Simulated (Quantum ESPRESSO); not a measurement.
Records of electronic-structure calculations.

### KF (Carobbiite): phonons by linear response

The structure is cubic, space group Fm-3m (No. 225). The conventional cell has a = 5.416 Å, b = 5.416 Å, c = 5.416 Å, α = 90.00°, β = 90.00°, γ = 90.00°. Nearest to K lie 6 F at 2.71 Å. F has 6 K at 2.71 Å nearest. Farther neighbours and most contacts between anions are not listed.

```xyz
2
Lattice="-2.7080 0.0000 2.7080 0.0000 2.7080 2.7080 -2.7080 2.7080 0.0000" Properties=species:S:1:pos:R:3 pbc="T T T"
K     0.0000    0.0000    0.0000
F    -2.7080    2.7080    2.7080
```

| Quantity | Value |
| --- | --- |
| method | DFT PBE, scalar-relativistic, plane waves, PseudoDojo norm-conserving pseudopotentials |
| program | Quantum ESPRESSO 7.5 |
| settings of one run | cutoff 92 Ry, 8×8×8 k-mesh, fixed occupations, response threshold 1.00e-18, field response on, 4×4×4 q-mesh |
| notes | These are harmonic frequencies at zero temperature: anharmonic shifts and linewidths and thermal expansion are left out. |
| space group after relaxation | Fm-3m |
| volume per atom | 19.9 Å³ |
| gap on the k-mesh | 5.99 eV |
| highest optical zone-centre mode (no LO-TO term) | 164.9 cm⁻¹ |
| highest mode moved by the LO-TO term | 301.4 cm⁻¹ |
| mean high-frequency dielectric constant | 1.95 |
| largest Born charge in size (third of the trace) | 1.13 e |
| mean static dielectric constant | 6.54 |
| q mesh | 4×4×4 |
| lowest mode on the q mesh (acoustic ones at the zone centre apart) | 65.1 cm⁻¹ |
| zero-point energy per atom | 28.2 meV |
| heat capacity at 300 K | 23.8 J/(mol atoms K) |
| vibrational entropy at 300 K | 34.9 J/(mol atoms K) |
| imaginary modes on the q mesh | none |

KF (Carobbiite) is dynamically stable on the 4×4×4 mesh; its spectrum reaches 301 cm⁻¹. At the PBE level the optical modes of KF (Carobbiite) at the zone centre (no LO-TO term) lie at 165 cm⁻¹.

Measured cost of this study's runs, whether or not they are used above (PBE, KF, 2 atoms), on shared hosts:

| program | run | k-mesh | cutoff | q-mesh | hardware | runs | wall time |
| --- | --- | --- | --- | --- | --- | --- | --- |
| Quantum ESPRESSO's pw.x | SCF | 6×6×6 | 92 Ry | – | 4 MPI ranks of Arm Neoverse V2 | 1 | 3.3 s |
| Quantum ESPRESSO's pw.x | cell relaxation | 8×8×8 | 110 Ry | – | 4 MPI ranks of Arm Neoverse V2 | 1 | 44 s |
| Quantum ESPRESSO's pw.x | SCF | 8×8×8 | 92 Ry | – | 4 MPI ranks of Arm Neoverse V2 | 4 | 6.6 to 44 s each |
| Quantum ESPRESSO's ph.x | phonons by linear response | 8×8×8 | 92 Ry | 4×4×4 | 4 MPI ranks of Arm Neoverse V2 | 1 | 41 min |
| Quantum ESPRESSO's q2r.x | real-space force constants | 8×8×8 | 92 Ry | 4×4×4 | 1 thread of Arm Neoverse V2 | 1 | 0.5 s |
| Quantum ESPRESSO's matdyn.x | phonon dispersion | 8×8×8 | 92 Ry | 4×4×4 | 1 thread of Arm Neoverse V2 | 3 | 0.49 to 0.51 s each |
| Quantum ESPRESSO's matdyn.x | phonon density of states | 8×8×8 | 92 Ry | 4×4×4 | 1 thread of Arm Neoverse V2 | 1 | 5.7 s |
| Quantum ESPRESSO's dynmat.x | zone-centre modes, IR and Raman | 8×8×8 | 92 Ry | – | 1 thread of Arm Neoverse V2 | 2 | 0.45 s each |
| Quantum ESPRESSO's dynmat.x | zone-centre modes, IR and Raman (altered settings) | 8×8×8 | 92 Ry | – | 1 thread of Arm Neoverse V2 | 1 | 0.45 s |
| Quantum ESPRESSO's ph.x | phonons by linear response | 8×8×8 | 92 Ry | – | 4 MPI ranks of Arm Neoverse V2 | 2 | 1.8 to 1.9 min each |

Each time is that of one step. Some steps read the files of earlier runs, which need not all be listed here.

[Host names and launcher messages were left out of these logs when they were recorded.]

[Logs are printed without paths, hosts, clocks, repeated set-up lines and the standing remarks that a program may print on its own settings, such as how far it seeks lower states.]

[Hosts, paths, dates, database ids (printed as entryN), source tags and the programs' standing remarks are cut or masked in the printed files.]
